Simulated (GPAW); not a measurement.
## Cost against accuracy in the optics of ZnS (Wurtzite-2H)

Settings are changed, step by step, from a base run on ZnS (Wurtzite-2H). The cell comes from an older database entry, whose edges can differ from later determinations, mostly by under a per cent.

Method: DFT, PBE, plane-wave PAW (GPAW data sets), scalar-relativistic, RPA, optical limit, in GPAW 26.7.0.

The database entry behind the starting cell differs from later determinations by our own check (about 0.4 % short), so it need not match the best structure at ambient conditions.

## 1. Set-up

Symmetry: P6_3mc, No. 186, hexagonal system. Conventional cell: a = 3.811 Å, b = 3.811 Å, c = 6.234 Å, α = 90.00°, β = 90.00°, γ = 120.00°. Zn has 4 S at 2.31 to 2.40 Å nearest. Nearest to S lie 4 Zn at 2.31 to 2.40 Å. Farther neighbours and most contacts between anions are not listed.

## 2. Ground state

First the ground state: is it a metal or has it a gap?

This step: DFT, PBE, plane-wave PAW (GPAW data sets), scalar-relativistic, ground state (GPAW 26.7.0).

File gs.py:

```python
from ase import Atoms
from ase.dft.bandgap import bandgap
from gpaw import GPAW, PW, FermiDirac

atoms = Atoms(['Zn', 'Zn', 'S', 'S'],
              cell=[[3.810999999987, 0.000000000000, 0.000000000000],
                    [-1.905499999994, 3.300422813811, 0.000000000000],
                    [0.000000000000, 0.000000000000, 6.234000000000]],
              scaled_positions=[[0.666666666667, 0.333333333333, 0.500000000000],
                                [0.333333333333, 0.666666666667, 0.000000000000],
                                [0.666666666667, 0.333333333333, 0.885000000000],
                                [0.333333333333, 0.666666666667, 0.385000000000]],
              pbc=[True, True, True])
atoms.calc = GPAW(mode=PW(500), xc='PBE', kpts={'size': (7, 7, 4), 'gamma': True},
                  occupations=FermiDirac(0.05), maxiter=150, txt='gs.txt')
print('energy (eV)', atoms.get_potential_energy())
print('Fermi level (eV)', atoms.calc.get_fermi_level())
print('valence electrons', atoms.calc.get_number_of_electrons())
print('gap (eV)', bandgap(atoms.calc, output=None)[0])
print('direct gap (eV)', bandgap(atoms.calc, direct=True, output=None)[0])
atoms.calc.write('gs.gpw')
```

Run with:

```sh
$ OMP_NUM_THREADS=1 python gs.py
```

Numbers of over 12 decimals in the logs are rounded to 6 here.

The log of the run:

```text
__  _  _
 | _ |_)|_||  |
 |__||  | ||/\| - 26.7.0

Versions:
  Python: 3.12.14
  ASE:    3.29.0
  Numpy:  2.5.5
  Scipy:  1.18.1
  Libxc:  7.0.0

Input parameters:
  mode=PW(ecut=500.0),
  kpts=MonkhorstPack(size=(7, 7, 4), gamma=True),
  maxiter=150,
  occupations=Occupations(name='fermi-dirac', width=0.05, fixmagmom=False),
  xc=XC(name='PBE')

Diagonalizing LCAO Hamiltonian
Converting LCAO to pw mode

            S

[...]
|         10 |        -1.970 |     2.000 |
|         11 |        -1.812 |     2.000 |
[...]
|         24 |        11.402 |     0.000 |
|         25 |        13.116 |     0.000 |

Gap: 2.244 eV
Transition (v -> c):
  (s=0, k=0, n=17, [0.00, 0.00, 0.00]) -> (s=0, k=0, n=18, [0.00, 0.00, 0.00])
No difference between direct/indirect transitions

--- standard output ---
energy (eV) -13.791011
Fermi level (eV) 4.765821
valence electrons 36.0
gap (eV) 2.243668
direct gap (eV) 2.243668
[key lines of the parts left out:]
Converged in 10 steps
Free energy:     -13.791011
dipole moment: (-0.000002, 0.000002, -7.469642)  # |e|*Ang
```

Elapsed: 22 s, on 1 thread of Arm Neoverse V2, shared host; peak memory 0.17 GiB.

Read-outs, printed or worked out from the files:

* energy: -13.79 eV
* Fermi energy: 4.766 eV
* gap on the k-mesh: 2.244 eV
* direct gap on the mesh: 2.244 eV
* electrons: 36

There is a gap, 2.24 eV on this mesh (points off the mesh can give less), so no carriers' term is needed.

## 3. Bands for the response

At the fixed density, many empty bands are solved on the mesh of the response, since the spectrum sums over them.

This step: DFT, PBE, plane-wave PAW (GPAW data sets), scalar-relativistic, bands at fixed density (GPAW 26.7.0).

File nscf.py:

```python
from ase.dft.bandgap import bandgap
from gpaw import GPAW, FermiDirac

calc = GPAW('gs.gpw').fixed_density(kpts={'size': (10, 10, 5), 'gamma': True}, nbands=62, convergence={'bands': 56},
                                    occupations=FermiDirac(0.001), txt='nscf.txt')
print('gap (eV)', bandgap(calc, output=None)[0])
print('direct gap (eV)', bandgap(calc, direct=True, output=None)[0])
print('top band over the Fermi level (eV)', min(calc.get_eigenvalues(kpt=k)[55] for k in range(len(calc.get_ibz_k_points()))) - calc.get_fermi_level())
calc.write('full.gpw', mode='all')
```

Run with:

```sh
$ OMP_NUM_THREADS=1 python nscf.py
```

The log of the run:

```text
Diagonalizing LCAO Hamiltonian
Converting LCAO to pw mode
convergence criteria:
- Maximum integral of absolute [eigenst]ate change: 4e-08 eV^2 / valence electron
maximum number of iterations: 150

SCF iterations
|iter     |      energy | eigst |  dens |
|iter:   1||             | +3.84 |       |
|iter:   2||             | +2.64 |       |
|iter:   3||             | +2.01 |       |
[...]
|iter:  14||             | -6.80 |       |
|iter:  15||             | -7.37 |       |
|iter:  16||             | -7.73c|       |
SCF steps: 16
  __  _  _
 | _ |_)|_||  |
 |__||  | ||/\| - 26.7.0

Versions:
  Python: 3.12.14
  ASE:    3.29.0
  Numpy:  2.5.5
  Scipy:  1.18.1
  Libxc:  7.0.0

Input parameters:
  mode=PW(ecut=500.0),
  convergence={'bands': 56},
  gpts=array([20, 20, 35]),
  kpts=MonkhorstPack(size=(10, 10, 5), gamma=True),
  maxiter=150,
  nbands=62,
  occupations=Occupations(name='fermi-dirac', width=0.001, fixmagmom=False),
  parallel={},
  xc=XC(name='PBE')

--- standard output ---
gap (eV) 2.243668
direct gap (eV) 2.243668
top band over the Fermi level (eV) 28.470622
```

Elapsed: 2.8 min, on 1 thread; peak memory 0.3 GiB.

## 4. Dielectric function, RPA

Transitions between filled and empty bands, summed over the zone, give the optical response, so mesh, band count and broadening shape it.

The induced potential is part of this response.

This step: DFT, PBE, plane-wave PAW (GPAW data sets), scalar-relativistic, RPA, optical limit (GPAW 26.7.0).

File df.py:

```python
from gpaw.response.df import DielectricFunction

df = DielectricFunction('full.gpw', frequencies={'type': 'nonlinear', 'domega0': 0.03, 'omega2': 8},
                        ecut=60,
                        eta=0.2,
                        nbands=56,
                        txt='df.txt')
for direction in ['x', 'z']:
    df.get_dielectric_function(xc='RPA', direction=direction, filename=f'df_{direction}.csv')
```

Run with:

```sh
$ OMP_NUM_THREADS=1 python df.py
```

The log of the run:

```text
Using integrator: PointIntegrator
NonLinearFrequencyDescriptor(from 0.000 to 44.848 eV, 451 points)
Nonperiodic BCs:  [False False False]
Using integrator: PointIntegrator
NonLinearFrequencyDescriptor(from 0.000 to 44.848 eV, 451 points)
Nonperiodic BCs:  [False False False]

Calculating chi0 body with:
    Ground state adapter containing:
    Number of spins: 1
    Number of kpoints: 500
    Number of irreducible kpoints: 58
    Number of completely occupied states: 18
    Number of partially occupied states: 18

    Linear response parametrization:
    q_c: [0.0, 0.0, 0.0]
[...]
Calculating chi0 optical extensions with:
    Ground state adapter containing:
    Number of spins: 1
    Number of kpoints: 500
    Number of irreducible kpoints: 58
    Number of completely occupied states: 18
    Number of partially occupied states: 18

    Linear response parametrization:
    Number of frequency points: 451
    Planewave cutoff: 60.0
    Number of bands: 56
    Number of planewaves: 97
    Broadening (eta): 0.2
Integrating chi0 head and wings.

Symmetries of q_c:
    Direct symmetries (Uq -> q): 6
    Indirect symmetries (TUq -> q): 6
In total 12 allowed symmetries.

58 groups of equivalent kpoints. 88.4% reduction.

Integral kind: spectral function wings
```

The job ended after 25 s (1 thread; peak memory 0.44 GiB).

This step gave:

```
electronic dielectric constant ε∞, mean over x, y and z (by symmetry where fewer were run) : 5.522
main peak of Im epsilon, first axis                                                        : 5.531 eV
```

Values under the direct gap are tails of Lorentzian lines. Im ε against photon energy; read off at these points:

```
photon energy (eV)   E ∥ x   E ∥ z
              0.00       0       0
              0.50  0.0304  0.0329
              1.00  0.0673  0.0734
              1.50   0.126   0.140
              2.00   0.317   0.374
              2.50   0.536   0.680
              3.00    1.33    1.50
              3.50    1.97    1.55
              4.00    2.74    2.56
              4.50    4.81    4.56
              5.00    6.39    8.78
              5.50    8.79    9.81
              6.00    7.11    5.86
              6.50    7.25    6.70
              6.66    7.51    7.09
              7.00    7.20    6.95
              7.50    5.84    5.44
              8.00    4.50    4.50
              8.50    4.58    4.25
              9.00    3.97    3.61
              9.50    3.08    3.08
             10.00    2.84    2.71
             10.50    2.94    2.73
             11.00    2.34    2.17
             11.50    1.80    1.92
             12.00    1.76    1.72
             12.50    1.51    1.23
             13.00    1.22    1.09
             13.50    1.02    1.09
             14.00   0.955    1.06
             14.50   0.831   0.860
             15.00   0.705   0.832
             15.50   0.644   0.723
             16.00   0.567   0.659
             16.50   0.507   0.575
             17.00   0.501   0.547
             17.50   0.466   0.466
             18.00   0.430   0.414
             18.50   0.481   0.434
             19.00   0.472   0.440
             19.50   0.424   0.443
             20.00   0.397   0.415
             20.50   0.379   0.396
             21.00   0.334   0.305
             21.50   0.307   0.313
```

## 5. ALDA kernel

ALDA on top of RPA lets exchange and correlation respond too.

This step: DFT, PBE, plane-wave PAW (GPAW data sets), scalar-relativistic, linear-response TDDFT with the ALDA kernel, optical limit (GPAW 26.7.0).

df.py, as its differences from that of step 4:

```diff
@@ -8,2 +8,2 @@
 for direction in ['x', 'z']:
-    df.get_dielectric_function(xc='RPA', direction=direction, filename=f'df_{direction}.csv')
+    df.get_dielectric_function(xc='ALDA', direction=direction, filename=f'df_{direction}.csv')
```

Run with:

```sh
$ OMP_NUM_THREADS=1 python df.py
```

The log of the run:

```text
Using integrator: PointIntegrator
NonLinearFrequencyDescriptor(from 0.000 to 44.848 eV, 451 points)
Nonperiodic BCs:  [False False False]
Using integrator: PointIntegrator
NonLinearFrequencyDescriptor(from 0.000 to 44.848 eV, 451 points)
Nonperiodic BCs:  [False False False]

Calculating chi0 body with:
    Ground state adapter containing:
    Number of spins: 1
    Number of kpoints: 500
    Number of irreducible kpoints: 58
    Number of completely occupied states: 18
    Number of partially occupied states: 18

    Linear response parametrization:
    q_c: [0.0, 0.0, 0.0]
[...]
Calculating chi0 optical extensions with:
    Ground state adapter containing:
    Number of spins: 1
    Number of kpoints: 500
    Number of irreducible kpoints: 58
    Number of completely occupied states: 18
    Number of partially occupied states: 18

    Linear response parametrization:
    Number of frequency points: 451
    Planewave cutoff: 60.0
    Number of bands: 56
    Number of planewaves: 97
    Broadening (eta): 0.2
Integrating chi0 head and wings.

Symmetries of q_c:
    Direct symmetries (Uq -> q): 6
    Indirect symmetries (TUq -> q): 6
In total 12 allowed symmetries.

58 groups of equivalent kpoints. 88.4% reduction.

Integral kind: spectral function wings
```

Wall time 33 s (1 thread); peak memory 0.86 GiB.

This step gave:

* electronic dielectric constant ε∞, mean over x, y and z (by symmetry where fewer were run): 5.788
* main peak of Im epsilon, first axis: 5.498 eV

The runs together, line E ∥ x. Table of Im ε, E ∥ x by photon energy; read off at these points:

```
photon energy (eV)  base run  ALDA kernel
              0.00         0            0
              0.50    0.0304       0.0332
              1.00    0.0673       0.0735
              1.50     0.126        0.138
              2.00     0.317        0.344
              2.50     0.536        0.585
              3.00      1.33         1.46
              3.50      1.97         2.22
              4.00      2.74         3.10
              4.50      4.81         5.51
              5.00      6.39         7.16
              5.50      8.79         9.49
              6.00      7.11         7.34
              6.50      7.25         7.63
              6.66      7.51         7.81
              7.00      7.20         7.45
              7.50      5.84         5.97
              8.00      4.50         4.62
              8.50      4.58         4.79
              9.00      3.97         3.95
              9.50      3.08         3.11
             10.00      2.84         2.98
             10.50      2.94         3.02
             11.00      2.34         2.24
             11.50      1.80         1.77
             12.00      1.76         1.71
             12.50      1.51         1.43
             13.00      1.22         1.18
             13.50      1.02        0.986
             14.00     0.955        0.918
             14.50     0.831        0.798
             15.00     0.705        0.677
             15.50     0.644        0.625
             16.00     0.567        0.545
             16.50     0.507        0.497
             17.00     0.501        0.499
             17.50     0.466        0.458
             18.00     0.430        0.423
             18.50     0.481        0.477
             19.00     0.472        0.457
             19.50     0.424        0.406
             20.00     0.397        0.385
             20.50     0.379        0.359
             21.00     0.334        0.315
             21.50     0.307        0.297
```

ε∞ goes from 5.52 to 5.79 and the main peak goes from 5.53 to 5.50 eV, at about the same cost with the bands' step included (this step alone took 33 s, against 25 s).

The most distinct maxima of the Im ε, E ∥ x (base run) lie at 5.51 and 6.66 eV, the highest at 5.51 eV. 

## 6. Outcome

```yaml
electronic_dielectric_constant_eps_infinity_mean_over_x_y_and_z_by_symmetry_where_fewer_were_run_rpa: 5.52
main_peak_of_im_epsilon_first_axis: 5.53 eV
```

**Reading.** ε∞ moves in “ALDA kernel” (+5 %). On the mesh the gap is 2.24 eV and the least direct gap 2.24 eV. In the base spectrum excitons and phonon-assisted transitions are missing; PBE gaps are as a rule too small, which pulls the onset down and ε∞ up. The sum runs over mesh points, so small or evenly spaced maxima can still be ripples of the mesh. The mesh misses the corner K of the hexagonal zone, so gaps read from it can be too wide where band edges lie there. In this version of GPAW the matrix elements of the optical limit are incomplete, which can lower ε − 1 by up to a tenth where first-row anions or d states rule, and shift it by more in d metals.

[Machine, clock and banner lines and Python warnings are left out of the logs.]

[Logs are printed without paths, hosts, clocks, repeated set-up lines and the standing remarks that a program may print on its own settings, such as how far it seeks lower states.]

[Hosts, paths, dates, database ids (printed as entryN), source tags and the programs' standing remarks are cut or masked in the printed files.]
